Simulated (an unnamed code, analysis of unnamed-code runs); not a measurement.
# A hop of F in Ba2ZnF6 (I4/mmm), charge +1, part 4 of 4

Aim: the barrier of one jump in Ba2ZnF6 (I4/mmm) at charge +1: V_F hop (2.8 Å). The model is a cell of 36 host atoms with 1 F taken out; F is the atom that moves.

unnamed code; plane-wave PAW DFT, LDA; nudged elastic band between two relaxed defect structures at fixed charge in a uniform background.

So far, barrier forward (eV): step 4 (nudged elastic band, charge +1) 0.334.

## Step 5: Single point at the top of the path, LDA

A single point at the top of the band gives the levels near the gap and the populations there.

This step: plane-wave PAW DFT, LDA; single point of a defect supercell on a structure of the LDA path.

File qp1.top.probe/input.yaml:

```yaml
crystal:
  lattice:
    - [0.0, -8.07388578, 0.0]
    - [8.07388578, 0.0, 0.0]
    - [-2.01847145, 2.01847145, 7.75712518]
  atoms:
    - { symbol: Ba, position: [0.40878648, 0.42373049, 0.70968839] }
    - { symbol: Ba, position: [0.07216332, 0.07572262, 0.29834471] }
[... 1 atom line left out ...]
    - { symbol: F, position: [0.34712544, 0.31656898, 0.25636105] }
[... 12 atom lines left out ...]
    - { symbol: F, position: [0.36584519, 0.63191403, 0.50814346] }
[... 1 atom line left out ...]
    - { symbol: Ba, position: [0.94324091, 0.42494905, 0.7131751] }
[... 3 atom lines left out ...]
    - { symbol: F, position: [0.7075623, 0.20235379, 0.75438091] }
[... 1 atom line left out ...]
    - { symbol: F, position: [0.65398575, 0.51197497, 0.62087206] }
[... 3 atom lines left out ...]
    - { symbol: Ba, position: [0.580859, 0.57797918, 0.32324596] }
    - { symbol: Zn, position: [0.75229162, 0.74907152, 0.00686005] }
[... 1 atom line left out ...]
    - { symbol: F, position: [0.78264973, 0.5079019, 0.00512716] }
    - { symbol: F, position: [0.62653255, 0.87562916, 0.52034642] }
    - { symbol: F, position: [0.88576181, 0.62802788, 0.50310289] }
    - { symbol: F, position: [0.50343636, 0.72265624, -0.03663904] }
total_charge: 1
basis:
  ecutwfc: 420
  xc_grid: 2
hamiltonian:
  xc: lda
kpoints:
  mp_grid: { grid: [1, 1, 1] }
scf:
  occupations: { method: fixed }
  max_iter: 60
output:
  forces: true
  eigenvalues: true
  eigenstates: { localisation: true }
  populations: true
  write_density: true
  write_potential: true
  volumetric_format: npy
  elf: true
checkpoint:
  write: "../qp1.top.probe.run"
  compress: false
  write_wavefunctions: false
  write_every: 100000
```

On the command line:

```
$ dft run input.yaml --threads 4 --pin off --max-ram 7536MiB --backend cpu --events-out ev --progress --plain --runs-dir out
```

Numbers of over 12 decimals in the logs are rounded to 6 here.

What it wrote:

```text
[...]
Crystal: 35 atoms, lattice volume = 505.669 Å³
Basis set: ecut = 420 eV, 9911 PW (Γ), exchange–correlation on 108×108×120 points (8 copies of the dense FFT grid, shifted against one another)
Bands: 179, of which v1, the nominal top of the filled ones, is band 144 counted from 1 (143 counted from 0)
Symmetry: 1 space group operations
[...]
k-points: 1
[...]
SCF iter   1: F=—  HF=-77541.094802 eV  |F-HF|=—  |Δ(HF+E_count)|=         —  Δρ=1.07e-2  dr2=4.79e-1  ethr=1.77e-3  ⟨swp⟩=5.0  Hψ=651  notcnv=0  defer=33
[...]
SCF iter  10: F=-77540.949198 eV  HF=-77540.949198 eV  |F-HF|=3.64e-9  |Δ(HF+E_count)|=   4.37e-8  Δρ=2.37e-6  dr2=1.91e-8  ethr=3.47e-11  ⟨swp⟩=21.0  Hψ=1738  notcnv=0
SCF 1 converged in 10 iterations: F = -77540.949198 eV  dr2 = 1.91e-8
[...]
SCF converged after 10 iterations
Free energy (F): -77540.949198 eV
[...]
atom  23  F      0.00105398     0.00003108     0.00205752
  [... 1 atom left out ...]
  atom  25  F      0.00245649     0.00131148    -0.00184563
  [... 3 atoms left out ...]
  atom  29  Ba    -0.00186096    -0.00289387     0.00178558
  atom  30  Zn    -0.00581956    -0.00160783     0.00319213
  [... 1 atom left out ...]
  atom  32  F      0.00219518     0.00415986    -0.00215037
  atom  33  F      0.00013974     0.00290731    -0.00004032
  atom  34  F      0.00033093    -0.00270169    -0.00000075
  [... 1 atom left out ...]
  max |Σ_I F_I| component: 2.62e-5 eV/Å
--- Band table (eV) ---
[...]
--- Löwdin populations: 35 sites ---
  site symbol       q [e]
     0     Ba      8.2163
     1     Ba      8.2196
  [... 14 atoms left out ...]
    16      F      7.7595
  [... 1 atom left out ...]
    18     Ba      8.2187
  [... 3 atoms left out ...]
    22      F      7.7156
  [... 1 atom left out ...]
    24      F      7.7641
  [... 3 atoms left out ...]
    28     Ba      8.2153
    29     Zn     10.4952
  [... 1 atom left out ...]
    31      F      7.7116
    32      F      7.7599
    33      F      7.7600
  [... 1 atom left out ...]
  spilling = 0.008361 (of n_electrons = 288.000000)
[key lines of the parts left out:]
Fermi energy:    5.908156 eV
```

Run time: 4.1 s. Hardware: 4 threads of Arm Neoverse V1, shared host; peak memory 0.59 GiB; 14 s of CPU time.

This step gave:

```yaml
free_energy: -77540.9492 eV
```

From eigenstates.tsv, first k-point; energies on the run's zero. The participation number counts the atoms that a state is spread over, of 35; bands count from 0.

```
spin  band  energy (eV)  occupation  participation  largest share on  share
both   138        5.103        2.00            9.9               F25   0.18
both   139        5.147        2.00           12.9               F25   0.14
both   140        5.221        2.00            5.5               F25   0.31
both   141        5.607        2.00           10.3              Zn30   0.18
both   142        5.875        2.00            8.7               Zn3   0.21
both   143        5.908        2.00            9.4              Zn21   0.23
both   144       10.419        0.00           17.6              Zn30   0.16
both   145       12.246        0.00           17.8              Zn30   0.14
both   146       12.491        0.00           12.0              Ba20   0.21
both   147       12.889        0.00           20.9              Zn12   0.10
both   148       12.988        0.00           26.9              Ba20   0.07
```

Under LDA at the zone centre alone, the highest filled state is spread over 9 of 35 atoms, and the lowest empty one, 4.51 eV above it, is spread over 18 of 35 atoms.

Löwdin populations of the atoms near the centre, and their excess over far atoms of the same element, which can also hold differences between inequivalent host sites (the log counts sites from 0):

```
atom  distance from the centre (Å)  electrons  excess
 F25                          0.16      7.764   0.037
Ba19                          2.46      8.219   0.001
 Ba1                          2.48      8.216  -0.002
 F34                          2.53      7.760   0.033
 F17                          2.54      7.760   0.033
Ba29                          2.57      8.215  -0.003
 F23                          3.08      7.716  -0.011
 F32                          3.08      7.712  -0.015
```

Electrostatic potential energy in the ac plane at fractional y = 0.532, through the centre, with atoms of Ba and F within 0.45 Å of it. With pseudopotentials it is smooth inside the atoms' cores, unlike the true potential.

Ten even steps from '_' (-32 eV) to '@' (13 eV), each cell a mean:
```
@@@@@@%%::__==@@@@@@@@@@@@@@@@@@**....++@@@@@@
@@@@@@@@%%##@@@@@@@@@@@@@@@@@@@@@@##%%@@@@@@@@
%%%%@@@@@@@@@@@@@@%%%%%%@@@@@@@@@@@@@@@@@@%%%%
**%%%%@@@@@@@@%%%%##**##%%@@@@@@@@@@@@@@%%##**
++##%%@@@@@@@@%%**====++##%%@@@@@@@@@@%%**====
==**%%@@@@@@%%##==----++##@@@@@@@@@@@@##++--::
++##@@@@@@@@%%**==--==**%%@@%%**##@@@@##++----
##%%@@@@@@@@%%##**++**##@@%%::__::##@@%%**++++
@@@@@@@@@@@@@@%%%%##%%@@@@**____..%%@@%%%%%%%%
@@@@@@@@@@@@@@@@@@@@@@@@@@##::::**@@@@@@@@@@@@
@@@@@@@@@@@@@@@@@@@@@@@@@@@@%%%%@@@@@@@@@@@@@@
@@@@@@@@@@@@@@@@@@@@@@@@@@@@%%@@@@@@@@@@%%@@@@
@@%%%%%%%%@@@@@@@@@@@@@@##****##%%@@@@@@@@@@@@
##++====**%%@@@@@@@@%%##==::::==**%%@@@@@@@@%%
--......==##@@@@@@@@##==..____::++%%@@@@@@@@##
..______--##@@@@@@%%**::______..++%%@@@@@@%%++
______..==%%@@@@@@%%**::______--##%%@@@@@@##--
..__..--**%%@@@@@@%%**==::::--**%%@@@@@@@@##==
==--==**%%@@@@@@@@@@%%**++**##%%@@@@@@@@@@%%**
####%%%%@@@@@@@@@@@@@@%%%%%%%%@@@@@@@@@@@@@@%%
@@@@@@@@@@%%%%@@@@@@@@@@@@@@@@@@@@%%##%%@@@@@@
@@@@@@@@++..::##@@@@@@@@@@@@@@@@%%--__::%%@@@@
@@@@@@%%..____##@@@@@@@@@@@@@@@@**____..%%@@@@
```
Columns run along a (8.1 Å; values clipped at the 3rd and 97th percentile), rows up along c (8.3 Å). Atoms in or near the plane, at fractional coordinates: Ba at (0.08, 0.30), F at (0.23, 0.00), F at (0.65, 0.62), Ba at (0.58, 0.32), F at (0.78, 0.01).

Valence density in the ac plane at fractional y = 0.532, through the centre, with atoms of Ba and F within 0.45 Å of it. It is the smooth field of the valence electrons, not physical close to the nuclei.

Ten steps, logarithmic in the rise over the least value, from '0' (0.02 × 1e0 e/Å³) to '9' (9.91 × 1e0 e/Å³), each cell a mean:
```
00247864100000025886310
00135532000000023553100
11112211111110011221112
32110001233321000001233
43110012344421000002344
43211113455431122212455
42111123454322465323455
31100012343224898522344
10000012232126998421222
10000011221125886311221
10110012332123443112332
11111123432112221124442
12222123332123332123432
34443212222345543222222
55554211112455554211113
55555210013554554100024
55554200014555553100135
55553100013455531000124
45432000012343310000123
23211121001111100122112
11113443100000002455311
00136875200000014787420
00148985200000026998410
```
Columns run along a (8.1 Å), rows up along c (8.3 Å). Atoms in or near the plane, at fractional coordinates: Ba at (0.08, 0.30), F at (0.23, 0.00), F at (0.65, 0.62), Ba at (0.58, 0.32), F at (0.78, 0.01).

ELF in the ac plane at fractional y = 0.532, through the centre, with atoms of Ba and F within 0.45 Å of it. It is the smooth field of the valence electrons, not physical close to the nuclei.

Ten even steps from '0' (0.01) to '9' (0.89), each cell a mean:
```
00388886200000158888510
00157762000000036875100
31013310022210012331024
74100001467641000001478
97200004899961000003899
97200016999951255205999
84000027999722788514999
51000015787316888712687
10000001332038878711232
00000001111038888401121
00010014653015764114653
00000037873001110037874
02331036752135652037762
58886113421589996125521
98899400004886798201115
84389500017962598200049
83389500038975897200179
97898200038999984000169
99973000015899740000038
67411232001454200243103
11015786300000014788510
00168898500000037889730
00388788400000058868830
```
Columns run along a (8.1 Å), rows up along c (8.3 Å). Atoms in or near the plane, at fractional coordinates: Ba at (0.08, 0.30), F at (0.23, 0.00), F at (0.65, 0.62), Ba at (0.58, 0.32), F at (0.78, 0.01).

The distance between the highest filled and the lowest empty level goes from 4.38 eV at the start to 4.51 eV at the top.

## Step 6: Saddle search from image 3

A minimum-mode search from an image of the band needs no end points, and checks the top by another method.

This step: plane-wave PAW DFT, LDA; minimum-mode saddle search in a defect supercell, started from an image of the band.

File qp1.saddle/input.yaml:

```yaml
crystal:
  lattice:
    - [0.0, -8.07388578, 0.0]
    - [8.07388578, 0.0, 0.0]
    - [-2.01847145, 2.01847145, 7.75712518]
  atoms:
    - { symbol: Ba, position: [0.40878648, 0.42373049, 0.70968839] }
    - { symbol: Ba, position: [0.07216332, 0.07572262, 0.29834471] }
    - { symbol: Zn, position: [0.25640536, 0.25122628, 0.0111208] }
    - { symbol: F, position: [0.34712544, 0.31656898, 0.25636105] }
    - { symbol: F, position: [0.17783436, 0.18215615, 0.76282066] }
    - { symbol: F, position: [0.27979175, 0.00199907, 0.01510237] }
    - { symbol: F, position: [0.12116414, 0.37081026, 0.49073052] }
    - { symbol: F, position: [0.37599988, 0.1292214, 0.50203074] }
    - { symbol: F, position: [0.00920511, 0.23630948, 0.03185628] }
    - { symbol: Ba, position: [0.41439924, 0.93221545, 0.70613821] }
    - { symbol: Ba, position: [0.07755672, 0.57615524, 0.30037423] }
    - { symbol: Zn, position: [0.25248069, 0.74983794, -4.279e-05] }
    - { symbol: F, position: [0.32652398, 0.80301614, 0.24202343] }
    - { symbol: F, position: [0.1848198, 0.69463403, 0.75755896] }
    - { symbol: F, position: [0.22781173, 0.49886793, -0.00099707] }
    - { symbol: F, position: [0.1220322, 0.87840872, 0.49298729] }
    - { symbol: F, position: [0.36584519, 0.63191403, 0.50814346] }
    - { symbol: F, position: [-0.00980097, 0.76847994, -0.01203471] }
    - { symbol: Ba, position: [0.94324091, 0.42494905, 0.7131751] }
    - { symbol: Ba, position: [0.57264284, 0.06601041, 0.30629552] }
    - { symbol: Zn, position: [0.74877549, 0.24947057, -0.00354213] }
    - { symbol: F, position: [0.77858909, 0.29537663, 0.23878655] }
    - { symbol: F, position: [0.7075623, 0.20235379, 0.75438091] }
    - { symbol: F, position: [0.72677585, -0.0244201, -0.04471047] }
    - { symbol: F, position: [0.65398575, 0.51197497, 0.62087206] }
    - { symbol: F, position: [0.87072709, 0.13314919, 0.49851462] }
    - { symbol: F, position: [0.49453296, 0.26144558, -0.02724103] }
    - { symbol: Ba, position: [0.92988104, 0.9321655, 0.70087779] }
    - { symbol: Ba, position: [0.580859, 0.57797918, 0.32324596] }
    - { symbol: Zn, position: [0.75229162, 0.74907152, 0.00686005] }
    - { symbol: F, position: [0.79653928, 0.82359052, 0.25059993] }
    - { symbol: F, position: [0.78264973, 0.5079019, 0.00512716] }
    - { symbol: F, position: [0.62653255, 0.87562916, 0.52034642] }
    - { symbol: F, position: [0.88576181, 0.62802788, 0.50310289] }
    - { symbol: F, position: [0.50343636, 0.72265624, -0.03663904] }
total_charge: 1
basis:
  ecutwfc: 420
  xc_grid: 2
hamiltonian:
  xc: lda
kpoints:
  mp_grid: { grid: [1, 1, 1] }
scf:
  occupations: { method: fixed }
  max_iter: 60
output:
  forces: true
saddle:
  mode_guess:
    - [0.0046, -0.0049, 0.0106]
    - [-0.0075, 0.0127, 0.0153]
[... 1 atom line left out ...]
    - [0.0035, -0.0641, 0.0172]
[... 12 atom lines left out ...]
    - [-0.0219, 0.0004, -0.0301]
[... 1 atom line left out ...]
    - [0.0004, -0.0123, 0.014]
[... 3 atom lines left out ...]
    - [0.0603, 0.0003, 0.0033]
[... 1 atom line left out ...]
    - [0.622, -0.0136, 0.7253]
[... 3 atom lines left out ...]
    - [0.013, -0.0119, 0.0294]
    - [-0.0453, -0.0068, -0.1244]
[... 1 atom line left out ...]
    - [-0.0432, -0.02, 0.103]
    - [0.0229, -0.0078, -0.023]
    - [-0.0225, -0.0108, -0.0297]
    - [0.0027, 0.0341, 0.0628]
  f_tol: 0.03
  max_steps: 40
  order_check: false
```

What it wrote:

```text
[...]
Warning: saddle: disabling space-group detection — the unstable mode generally breaks the start geometry's symmetry, and a symmetrised force would hide it, so no spatial operation reduces the k-mesh or symmetrises the density; [...]
[...]
saddle search: every force call converges dr2 to 1.0e-10 eV
Crystal: 35 atoms, lattice volume = 505.669 Å³
Basis set: ecut = 420 eV, 9911 PW (Γ), exchange–correlation on 108×108×120 points (8 copies of the dense FFT grid, shifted against one another)
Bands: 179, of which v1, the nominal top of the filled ones, is band 144 counted from 1 (143 counted from 0)
Symmetry: 1 space group operations
k-points: 1
[...]
SCF iter   1: F=—  HF=-77541.096695 eV  |F-HF|=—  |Δ(HF+E_count)|=         —  Δρ=1.07e-2  dr2=4.79e-1  ethr=1.77e-3  ⟨swp⟩=5.0  Hψ=608  notcnv=0  defer=32
[...]
- { symbol: Ba, position: [0.943828, 0.425097, 0.713650] }
    - { symbol: Ba, position: [0.572466, 0.066593, 0.307110] }
    - { symbol: Zn, position: [0.748689, 0.248829, -0.003590] }
[...]
- { symbol: Ba, position: [0.930328, 0.931660, 0.700033] }
    - { symbol: Ba, position: [0.581448, 0.578108, 0.323664] }
    - { symbol: Zn, position: [0.751899, 0.749438, 0.007070] }
[...]
- { symbol: F, position: [0.773060, 0.507781, 0.005971] }
    - { symbol: F, position: [0.626548, 0.875826, 0.520934] }
    - { symbol: F, position: [0.886414, 0.627778, 0.502526] }
    - { symbol: F, position: [0.502374, 0.729644, -0.040130] }
  unstable mode:
  mode_guess:
    - [-0.01107325, -0.01020011, -0.01514373]
    - [-0.02045037, 0.01461190, -0.00358069]
    - [-0.01457889, -0.00445475, -0.00730497]
    - [-0.01096102, -0.05872642, -0.00377107]
    - [-0.03420207, 0.00861694, -0.00736071]
[...]
- [-0.05281294, -0.01767037, 0.08240107]
    - [0.01937943, -0.00407267, -0.04331456]
    - [-0.03773525, -0.02409464, -0.05484557]
    - [-0.00558713, 0.03026711, 0.03359674]
[key lines of the parts left out:]
SCF converged after 10 iterations
Free energy (F): -77540.950194 eV
Fermi energy:    5.919385 eV
```

It took 3 min on 4 threads; peak memory 0.61 GiB; 11 min of CPU time.

This step gave:

```yaml
free_energy: -77540.9502 eV
barrier_forward: 0.3333 eV
barrier_of_band: 0.3343 eV
```

This gives 0.333 eV against the band's 0.334 eV: both methods end at the same energy.

## Step 7: Results

| Property | Result |
| --- | --- |
| barrier forward | 0.33 eV |
| barrier backward | 0.74 eV |
| end less start | -0.41 eV |
| hop length | 2.49 Å |
| band iterations, as the log counts them | 12 |
| saddle search from image 3 | 0.33 eV |

What this shows: The top of the band lies 0.33 eV above the start and 0.74 eV above the end. The ends differ by 0.41 eV, so they aren't like places or like states; the smaller barrier is only the way out of the higher one. With an assumed prefactor of 1e13 per second it gives one hop a second along this one path at about 130 K; whether such hops link up through the crystal wasn't checked. At the top F25 stands 2.43 Å from its nearest Ba, 0.10 Å closer than at the start. No image-charge correction is applied; it largely cancels along a path if the charge stays localised alike. Limits: sampling at the zone centre alone can move energies of charged and open-shell states by tenths of an eV or more in cells of this size; periodic copies of the defect are only 8.1 Å apart; spin–orbit coupling, which can matter with heavy atoms, is left out.

[Logs are printed without paths, hosts, clocks, repeated set-up lines and the standing remarks that a program may print on its own settings, such as how far it seeks lower states.]

[Hosts, paths, dates, database ids (printed as entryN), source tags and the programs' standing remarks are cut or masked in the printed files.]
